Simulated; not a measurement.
# Collinear magnetic orders of ErAg

Aim: find out whether ErAg carries moments, and which collinear order costs least.

Method: LDA with U = 6 eV on Er f; plane-wave spin-polarised DFT, collinear, default PAW files, self-consistent single point.

In doubt: a part-filled 4f shell, where there is one, can sit in one of many states, so energies may not be the lowest and differences between runs may mislead.

## Step 1: Starting point

The structure is cubic, space group Pm-3m (No. 221). The conventional cell has a = 3.574 Å, b = 3.574 Å, c = 3.574 Å, α = 90.00°, β = 90.00°, γ = 90.00°. Er has 8 Ag at 3.10 Å nearest. Nearest to Ag lie 8 Er at 3.10 Å. Farther neighbours are not listed.

Coordinates:

```cif
data_structure
_symmetry_space_group_name_H-M 'P 1'
_symmetry_Int_Tables_number 1
_cell_length_a 3.5740
_cell_length_b 3.5740
_cell_length_c 3.5740
_cell_angle_alpha 90.000
_cell_angle_beta 90.000
_cell_angle_gamma 90.000
_cell_volume 45.65
loop_
_atom_site_label
_atom_site_type_symbol
_atom_site_fract_x
_atom_site_fract_y
_atom_site_fract_z
_atom_site_occupancy
Er1 Er 0.50000 0.50000 0.50000 1
Ag2 Ag 0.00000 0.00000 0.00000 1
```

## Step 2: Start 1: ferro +

The first start has every moment pointing the same way.

Contents of input.yaml:

```yaml
crystal:
  lattice:
    - [3.574, 0.0, 0.0]
    - [0.0, 3.574, 0.0]
    - [0.0, 0.0, 3.574]
  atoms:
    - { symbol: Er, position: [0.5, 0.5, 0.5], spin: 3.0 }
    - { symbol: Ag, position: [0.0, 0.0, 0.0] }
magnetization:
  spin_polarized: true
kpoints:
  mp_grid: { grid: [12, 12, 12] }
hamiltonian:
  xc: lda
  hubbard: { sites: [{ species: Er, l: f, u_eff: 6.0 }] }
scf:
  occupations: { method: fermi_dirac, width: 0.15 }
  lower_state_search: "off"
checkpoint:
  write: ground.run
  compress: false
  write_wavefunctions: false
  write_every: 100000
```

Launch:

```sh
$ dft run input.yaml --threads 2 --pin off --max-ram 5120MiB --backend cpu --events-out ev --progress --plain --runs-dir out
```

Numbers of over 12 decimals in the logs are rounded to 6 here.

The log of the run:

```text
Er: projections on atomic orbitals take those of the free atom [Kr 4d10] 4f12 5s2 5p6 5d0 6s2, of charge +0.00 (hamiltonian.pseudopotentials.projection_atoms); the dataset's partial waves leave at most 1.3e-4 of an orbital's norm unspanned inside its sphere
Ag: projections on atomic orbitals take those of the free atom [Ar 3d10] 4s2 4p6 4d10 5s1, of charge +0.00 (hamiltonian.pseudopotentials.projection_atoms); the dataset's partial waves leave at most 1.2e-5 of an orbital's norm unspanned inside its sphere
Engine: dft, aarch64-unknown-linux-gnu
Pseudopotentials: kind: paw
Pseudopotential: Er, paw, valence charge 22, recommended cutoff 420 eV (normal), Er.paw
Pseudopotential: Ag, paw, valence charge 19, recommended cutoff 420 eV (normal), Ag.paw
Functional definition: SPW92
  exchange = slater_x
  correlation = pw_c
Crystal: 2 atoms, lattice volume = 45.652 Å³
Basis set: ecut = 420 eV, 895 PW (Γ)
Bands: 27, of which v1, the nominal top of the filled ones, is band 21 counted from 1 (20 counted from 0)
Symmetry: 48 space group operations
Space group: Pm-3m (ITA 221), of the structure as read, at distance tolerance 3.6e-5 Å
Magnetic group: BNS 221.92 (UNI 1594), of the structure as read, at distance tolerance 3.6e-5 Å
k-points: 84 of 1728
Non-local potential: Er, projectors of the file, l = 0: 3, l = 1: 2, l = 2: 2, l = 3: 3
Non-local potential: Ag, projectors of the file, l = 0: 3, l = 1: 2, l = 2: 2, l = 3: 1
PAW form: soft (Blöchl's): semilocal exchange-correlation on the pseudo side does not see the compensation charge
PAW frozen core: Er, regenerated for the run's functional, and the local potential with it (the file was generated under x = pbe(κ = 0.804, μ = 0.219515), c = pbe(β = 0.066725))
PAW frozen core: Ag, regenerated for the run's functional, and the local potential with it (the file was generated under x = pbe(κ = 0.804, μ = 0.219515), c = pbe(β = 0.066725))
PAW one-centre angular grid: Er, 590 points (default); XC on 64 Gauss nodes
PAW one-centre angular grid: Ag, 590 points (default); XC on 64 Gauss nodes
Initial density: superposition of atomic densities (chi_scale 0.1, normalization cell)
Starting moments: Σ|m| = 3 μB on 1 of 2 sites
Initial wavefunctions: pseudopotential atomic-orbital guess
Functional: x = slater, c = lda
SCF iter   1: F=—  HF=-19318.066442 eV  |F-HF|=—  |Δ(HF+E_count)|=         —  Δρ=1.10e-1 (↑6.59e-2 ↓1.10e-1)  dr2=1.36e1  dr2_m=7.18e-1  M=1.593 μB ∫|m|=1.653 μB  β_m=0.30  ethr=3.10e-3  ⟨swp⟩=5.5  Hψ=20196  notcnv=0
preconditioner: auto → Kerker (q_TF=auto, 2.680 Å⁻¹)  [metal: Δε(μ)=0.008 eV  Ē_g=10.147 eV  σ=0.150 eV  W_gap=0.01  n_scr=18 (ndim 8)  ℏωp=30.6 eV  f_vac=0.000  D(μ)=8.13/eV (n_scr^D=146)]
spin=Collinear: Kerker preconditioning applied to the charge; magnetization (m = ρ↑ − ρ↓) channel mixes plain (no charge-response kernel on spin).
SCF iter   2: F=—  HF=-19320.661592 eV  |F-HF|=—  |Δ(HF+E_count)|=    2.60e0  Δρ=4.22e-1 (↑3.18e-2 ↓4.22e-1)  dr2=6.56e1  dr2_m=1.89e1  M=5.027 μB ∫|m|=5.037 μB  β_m=1.00  ethr=3.10e-3  ⟨swp⟩=4.4  Hψ=12813  notcnv=0  defer=8
SCF iter   3: F=—  HF=-19313.995167 eV  |F-HF|=—  |Δ(HF+E_count)|=    6.67e0  Δρ=2.34e-1 (↑1.58e-1 ↓2.34e-1)  dr2=3.22e0  dr2_m=1.60e1  M=2.017 μB ∫|m|=2.068 μB  β_m=0.30  ethr=3.10e-3  ⟨swp⟩=3.7  Hψ=13018  notcnv=0
SCF iter   4: F=—  HF=-19315.952938 eV  |F-HF|=—  |Δ(HF+E_count)|=    1.96e0  Δρ=1.19e-1 (↑1.03e-1 ↓1.19e-1)  dr2=1.57e-1  dr2_m=5.10e0  M=2.373 μB ∫|m|=2.404 μB  β_m=0.30  ethr=3.10e-3  ⟨swp⟩=2.6  Hψ=9667  notcnv=0
SCF iter   5: F=—  HF=-19318.063436 eV  |F-HF|=—  |Δ(HF+E_count)|=    2.11e0  Δρ=7.65e-2 (↑7.65e-2 ↓1.60e-2)  dr2=3.31e0  dr2_m=4.83e-1  M=2.965 μB ∫|m|=2.997 μB  β_m=1.00  ethr=3.83e-4  ⟨swp⟩=2.4  Hψ=10370  notcnv=0
SCF iter   6: F=—  HF=-19319.618701 eV  |F-HF|=—  |Δ(HF+E_count)|=    1.56e0  Δρ=4.56e-2 (↑3.83e-2 ↓4.56e-2)  dr2=3.00e0  dr2_m=6.07e-3  M=3.019 μB ∫|m|=3.043 μB  β_m=1.00  ethr=3.83e-4  ⟨swp⟩=2.2  Hψ=9188  notcnv=0
SCF iter   7: F=—  HF=-19320.538587 eV  |F-HF|=—  |Δ(HF+E_count)|=   9.20e-1  Δρ=4.80e-2 (↑4.37e-2 ↓4.80e-2)  dr2=3.55e0  dr2_m=2.09e-3  M=3.058 μB ∫|m|=3.079 μB  β_m=1.00  ethr=3.83e-4  ⟨swp⟩=1.2  Hψ=5274  notcnv=0
SCF iter   8: F=—  HF=-19320.771246 eV  |F-HF|=—  |Δ(HF+E_count)|=   2.33e-1  Δρ=4.15e-2 (↑4.15e-2 ↓4.13e-2)  dr2=2.90e0  dr2_m=1.73e-5  M=3.065 μB ∫|m|=3.082 μB  β_m=1.00  ethr=3.83e-4  ⟨swp⟩=2.1  Hψ=6867  notcnv=0
SCF iter   9: F=—  HF=-19320.748943 eV  |F-HF|=—  |Δ(HF+E_count)|=   2.23e-2  Δρ=3.51e-2 (↑3.51e-2 ↓3.50e-2)  dr2=2.08e0  dr2_m=1.35e-5  M=3.070 μB ∫|m|=3.085 μB  β_m=1.00  ethr=3.83e-4  ⟨swp⟩=2.2  Hψ=9383  notcnv=0
SCF iter  10: F=—  HF=-19320.478908 eV  |F-HF|=—  |Δ(HF+E_count)|=   2.70e-1  Δρ=2.47e-2 (↑2.47e-2 ↓2.43e-2)  dr2=1.01e0  dr2_m=3.77e-5  M=3.071 μB ∫|m|=3.084 μB  β_m=0.30  ethr=3.83e-4  ⟨swp⟩=2.6  Hψ=8834  notcnv=0
[...]
SCF iter  15: F=—  HF=-19320.302579 eV  |F-HF|=—  |Δ(HF+E_count)|=   3.82e-4  Δρ=4.63e-3 (↑4.63e-3 ↓3.01e-3)  dr2=1.20e-3  dr2_m=6.09e-3  M=2.860 μB ∫|m|=2.872 μB  β_m=0.30  ethr=7.09e-5  ⟨swp⟩=1.8  Hψ=6196  notcnv=0
Mixer restart at iter 15: flushing history
spin-set hold released at iteration 15 (site moments' squared step at or under half its running peak, from the soft ceiling on): the magnetisation degrees of freedom join the quasi-Newton model from the next iteration; the mixer history was flushed
SCF iter  16: F=—  HF=-19320.303894 eV  |F-HF|=—  |Δ(HF+E_count)|=   1.32e-3  Δρ=4.81e-3 (↑3.19e-3 ↓4.81e-3)  dr2=9.35e-4  dr2_m=6.66e-3  M=2.841 μB ∫|m|=2.853 μB  β_m=0.30  ethr=2.92e-6  ⟨swp⟩=2.0  Hψ=6849  notcnv=0
SCF iter  17: F=—  HF=-19320.304714 eV  |F-HF|=—  |Δ(HF+E_count)|=   8.19e-4  Δρ=2.50e-3 (↑2.50e-3 ↓7.81e-4)  dr2=4.36e-3  dr2_m=3.24e-4  M=2.868 μB ∫|m|=2.880 μB  β_m=0.11  ethr=2.28e-6  ⟨swp⟩=2.0  Hψ=6924  notcnv=0
SCF iter  18: F=—  HF=-19320.304761 eV  |F-HF|=—  |Δ(HF+E_count)|=   4.70e-5  Δρ=1.45e-3 (↑1.45e-3 ↓8.20e-4)  dr2=2.42e-4  dr2_m=5.35e-4  M=2.854 μB ∫|m|=2.865 μB  β_m=0.24  ethr=2.28e-6  ⟨swp⟩=2.0  Hψ=6173  notcnv=0
SCF iter  19: F=—  HF=-19320.304970 eV  |F-HF|=—  |Δ(HF+E_count)|=   2.10e-4  Δρ=8.22e-5 (↑5.97e-5 ↓8.22e-5)  dr2=1.33e-5  dr2_m=5.51e-7  M=2.850 μB ∫|m|=2.862 μB  β_m=0.52  ethr=5.91e-7  ⟨swp⟩=2.1  Hψ=6733  notcnv=0
SCF iter  20: F=—  HF=-19320.304960 eV  |F-HF|=—  |Δ(HF+E_count)|=   1.04e-5  Δρ=2.34e-4 (↑3.92e-5 ↓2.34e-4)  dr2=1.65e-5  dr2_m=5.33e-6  M=2.848 μB ∫|m|=2.860 μB  β_m=0.52  ethr=3.25e-8  ⟨swp⟩=2.1  Hψ=7455  notcnv=0
SCF iter  21: F=—  HF=-19320.304963 eV  |F-HF|=—  |Δ(HF+E_count)|=   2.59e-6  Δρ=2.77e-4 (↑3.22e-5 ↓2.77e-4)  dr2=2.84e-5  dr2_m=7.38e-6  M=2.848 μB ∫|m|=2.859 μB  β_m=0.76  ethr=3.25e-8  ⟨swp⟩=1.8  Hψ=5169  notcnv=0
SCF iter  22: F=—  HF=-19320.304961 eV  |F-HF|=—  |Δ(HF+E_count)|=   1.24e-6  Δρ=1.97e-5 (↑7.63e-6 ↓1.97e-5)  dr2=3.72e-7  dr2_m=1.92e-8  M=2.848 μB ∫|m|=2.860 μB  β_m=0.74  ethr=3.25e-8  ⟨swp⟩=2.0  Hψ=6312  notcnv=0
SCF iter  23: F=-19320.304961 eV  HF=-19320.304961 eV  |F-HF|=2.34e-8  |Δ(HF+E_count)|=   3.29e-8  Δρ=9.85e-6 (↑2.30e-6 ↓9.85e-6)  dr2=4.57e-8  dr2_m=1.01e-8  M=2.849 μB ∫|m|=2.860 μB  ethr=2.44e-10  ⟨swp⟩=2.4  Hψ=14592  notcnv=0
SCF 1 converged in 23 iterations: F = -19320.304961 eV  dr2 = 4.57e-8
  greatest PAW one-centre occupation: 1.003 electrons in one spin orbital (limit 2), on the Ag atom at site 1 (counted from 0), in its partial waves of l = 0
SCF converged after 23 iterations
Magnetization: 2.8487 μB (21.9244 up, 19.0756 down)
Absolute magnetization: 2.8565 μB (∫|ρ↑−ρ↓|, with the PAW one-centre terms)
Spin contamination: 0.0520 ħ² per cell (⟨S²⟩ above its minimum at these occupations)
Per-site moments (μB) at R_I (Å): [(2.814136, 1.276760), (0.0010114, 1.276760)]
Free energy (F): -19320.304961 eV
Harris-Foulkes:  -19320.304961 eV  (|F-HF|=2.34e-8)
Internal energy: -19320.111252 eV  (E = F + TS)
E sigma→0 (E₀):  -19320.208106 eV
Entropy (-TS):   -0.193710 eV (-96.855 meV/atom)
Fermi energy:    15.127242 eV
--- Per-component energies (eV) ---
  E_band       = -278.955216
  E_kinetic    = 911.309387
  E_local      = -6610.960869  (includes V_loc(G=0)·N_el)
  E_nonlocal   = 748.482130
  E_hartree    = 2854.254437
  E_xc         = -380.939971
  E_vxc        = -466.977491  (∫ρ·V_xc dr)
  E_hubbard    = 0.709710  (on-site DFT+U / exact-exchange correction)
  E_vhub       = -32.230966  (the Hubbard potential's part of the band-sum identity)
  E_paw        = -10665.211452  (= ΣΔE_a)
  E_vpaw       = -537.098280  (= ΣTr[D̂ρ^β])
  E_aug_tail   = 0.000258  (compensation charges beyond the density's cutoff)
  E_ewald      = -6180.354514
  E_core_change = 2.599630  (= ΣΔE_core)
  E_smearing   = -0.193710  (= −TS)
  E_closure    = 0.000000  (closes the sum)
  Σ components = -19320.304961   (vs F -19320.304961, Δ=0.00e0)
Occupation matrices written to <dir>
```

Run time: 10 s. Hardware: 2 threads of Arm Neoverse V2, shared host; peak memory 0.46 GiB.

The column dr2 measures how far the density is from self-consistency, as an energy; F and HF (Harris–Foulkes) agree once it is small.

Site moment by atom:

```tsv
atom	site moment (μB)
Er1	2.81
Ag2	0.00
```

The run ends ferromagnetic, with moments up to 2.81 μB.

## Step 3: Run 2 (antiferro q=(1/2,1/2,1/2) +−)

Wavevectors q are in fractions of the reciprocal vectors of the first cell as typed.

Now an order with opposed moments, at the same cutoff and smearing.

This order needs a doubled cell of 4 atoms.

input.yaml, the sections that differ from step 2:

```yaml
crystal:
  lattice:
    - [7.148, 0.0, 0.0]
    - [3.574, 3.574, 0.0]
    - [3.574, 0.0, 3.574]
  atoms:
    - { symbol: Er, position: [0.75, 0.5, 0.5], spin: 3.0 }
    - { symbol: Er, position: [0.25, 0.5, 0.5], spin: -3.0 }
    - { symbol: Ag, position: [0.0, 0.0, 0.0] }
    - { symbol: Ag, position: [0.5, 0.0, 0.0] }
kpoints:
  mp_grid: { grid: [6, 12, 12] }
# magnetization, hamiltonian, scf, checkpoint: as in step 2
```

The log of the run:

```text
[...]
band count auto-derived: 54, from the close of a first SCF at 53 (N_el = 82.0; filled up to band 41; 53 by the electrons, moments and atoms)
[...]
Crystal: 4 atoms, lattice volume = 91.305 Å³
Basis set: ecut = 420 eV, 1807 PW (Γ)
Bands: 53, of which v1, the nominal top of the filled ones, is band 41 counted from 1 (40 counted from 0)
Symmetry: 48 space group operations
[...]
k-points: 44 of 864
[...]
Starting moments: Σ|m| = 6 μB on 2 of 4 sites
Starting magnetic order: antiferromagnet; a translation exchanges its spin sublattices: spin-degenerate at every k-point
[...]
SCF iter   1: F=—  HF=-38636.171906 eV  |F-HF|=—  |Δ(HF+E_count)|=         —  Δρ=9.06e-2 (↑9.06e-2 ↓9.06e-2)  dr2=2.74e1  dr2_m=1.42e0  M=0.000 μB ∫|m|=3.137 μB  β_m=0.30  ethr=3.10e-3  ⟨swp⟩=5.8  Hψ=9303  notcnv=0  defer=14
[...]
SCF iter   9: F=—  HF=-38641.142698 eV  |F-HF|=—  |Δ(HF+E_count)|=   9.48e-2  Δρ=3.01e-2 (↑3.01e-2 ↓3.01e-2)  dr2=3.09e0  dr2_m=2.08e-5  M=0.000 μB ∫|m|=6.169 μB  β_m=0.30  ethr=1.89e-4  ⟨swp⟩=2.9  Hψ=4746  notcnv=0  defer=5
[...]
spin-set hold released at iteration 9 (site moments contracting): the magnetisation degrees of freedom join the quasi-Newton model from the next iteration; the mixer history was flushed
SCF iter  10: F=—  HF=-38640.715623 eV  |F-HF|=—  |Δ(HF+E_count)|=   4.27e-1  Δρ=2.49e-2 (↑2.49e-2 ↓2.49e-2)  dr2=1.68e-1  dr2_m=4.48e-1  M=0.000 μB ∫|m|=5.493 μB  β_m=0.26  ethr=1.89e-4  ⟨swp⟩=3.2  Hψ=6056  notcnv=0  defer=5
[...]
SCF iter  20: F=-38640.611097 eV  HF=-38640.611097 eV  |F-HF|=1.67e-8  |Δ(HF+E_count)|=   7.33e-8  Δρ=1.98e-6 (↑1.98e-6 ↓1.98e-6)  dr2=1.20e-8  dr2_m=7.59e-10  M=0.000 μB ∫|m|=5.705 μB  ethr=1.22e-10  ⟨swp⟩=4.8  Hψ=8959  notcnv=0
SCF 1, on 53 bands, converged in 20 iterations: F = -38640.611097 eV; the run's SCF on all bands comes behind
[...]
The result of the SCF on 53 bands, without forces or a stress, told ahead of the SCF on all bands, whose result is the run's:
SCF converged after 20 iterations
Magnetization: 0.0000 μB (41.0000 up, 41.0000 down)
Absolute magnetization: 5.6969 μB (∫|ρ↑−ρ↓|, with the PAW one-centre terms)
[...]
Per-site moments (μB) at R_I (Å): [(2.816583, 1.276760), (-2.816583, 1.276760), (-3.4960387394983493e-16, 1.276760), (3.4960387394983493e-16, 1.276760)]
Free energy (F): -38640.611097 eV
[...]
Internal energy: -38640.225321 eV  (E = F + TS)
E sigma→0 (E₀):  -38640.418209 eV
Entropy (-TS):   -0.385776 eV (-96.444 meV/atom)
Fermi energy:    15.126636 eV
[...]
--- Band table (eV; the first three rows and the last of 88) ---
  k-point 0 ↑: bands = [... 37 lower, 10.8702, 13.8025, 13.8025, 13.8025, 15.5250, 15.5250, 15.5250, 16.0576, ... 8 higher]
  k-point 1 ↑: bands = [... 37 lower, 10.8690, 13.6723, 13.8959, 13.8959, 15.5254, 15.5273, 15.5273, 16.0316, ... 8 higher]
  k-point 2 ↑: bands = [... 37 lower, 10.8656, 13.4148, 14.1635, 14.1635, 15.5264, 15.5342, 15.5342, 15.9300, ... 8 higher]
  k-point 43 ↓: bands = [... 37 lower, 11.1725, 11.1732, 15.4440, 15.4440, 15.5259, 15.8759, 15.8759, 15.8869, ... 8 higher]
Bands: 54, of which v1, the nominal top of the filled ones, is band 41 counted from 1 (40 counted from 0)
[...]
Starting moments: Σ|m| = 6 μB on 2 of 4 sites; this step starts from the density that it was given
iter 1 solved again at ethr=2.50e-10 eV; its pass at ethr=3.10e-3 eV (dr2=2.05e-7 eV) is discarded
[...]
SCF iter   3: F=-38640.611097 eV  HF=-38640.611097 eV  |F-HF|=5.96e-8  |Δ(HF+E_count)|=   2.98e-9  Δρ=3.18e-6 (↑3.18e-6 ↓3.18e-6)  dr2=1.89e-8  dr2_m=2.56e-9  M=0.000 μB ∫|m|=5.705 μB  ethr=1.44e-11  ⟨swp⟩=2.1  Hψ=7297  notcnv=0
SCF 2 converged in 3 iterations: F = -38640.611097 eV  dr2 = 1.89e-8
SCF converged after 23 iterations (20 of them on 53 bands)
Magnetization: 0.0000 μB (41.0000 up, 41.0000 down)
Absolute magnetization: 5.6969 μB (∫|ρ↑−ρ↓|, with the PAW one-centre terms)
[...]
Per-site moments (μB) at R_I (Å): [(2.816571, 1.276760), (-2.816571, 1.276760), (-2.6959203890001624e-16, 1.276760), (2.6959203890001633e-16, 1.276760)]
Free energy (F): -38640.611097 eV
[...]
Internal energy: -38640.225310 eV  (E = F + TS)
E sigma→0 (E₀):  -38640.418203 eV
Entropy (-TS):   -0.385788 eV (-96.447 meV/atom)
Fermi energy:    15.126625 eV
[...]
--- Band table (eV; the first three rows and the last of 88) ---
  k-point 0 ↑: bands = [... 37 lower, 10.8702, 13.8025, 13.8025, 13.8025, 15.5250, 15.5250, 15.5250, 16.0575, ... 9 higher]
  k-point 1 ↑: bands = [... 37 lower, 10.8690, 13.6723, 13.8959, 13.8959, 15.5254, 15.5273, 15.5273, 16.0316, ... 9 higher]
  k-point 2 ↑: bands = [... 37 lower, 10.8657, 13.4148, 14.1635, 14.1635, 15.5263, 15.5342, 15.5342, 15.9300, ... 9 higher]
  k-point 43 ↓: bands = [... 37 lower, 11.1725, 11.1732, 15.4440, 15.4440, 15.5258, 15.8758, 15.8758, 15.8869, ... 9 higher]
Occupation matrices written to <dir>
```

Wall time 19 s (2 threads); peak memory 0.63 GiB; 38 s of CPU time.

Site moment by atom:

```tsv
atom	site moment (μB)
Er1	2.82
Er2	-2.82
Ag3	0.00
Ag4	0.00
```

The run ends antiferromagnetic, with moments up to 2.82 μB, 0.294 meV an atom below the first run in free energy.

(Part 1 of 2 ends here.)

[Logs and program files are shortened in this print: banners, set-up blocks, solver, clock and traceback lines can be left out without a mark of their own.]

[Logs are printed without paths, hosts, clocks, repeated set-up lines and the standing remarks that a program may print on its own settings, such as how far it seeks lower states.]

[Hosts, paths, dates, database ids (printed as entryN), source tags and the programs' standing remarks are cut or masked in the printed files.]

[Where a cell is said to come from a database of computed structures, the database is the Materials Project.]
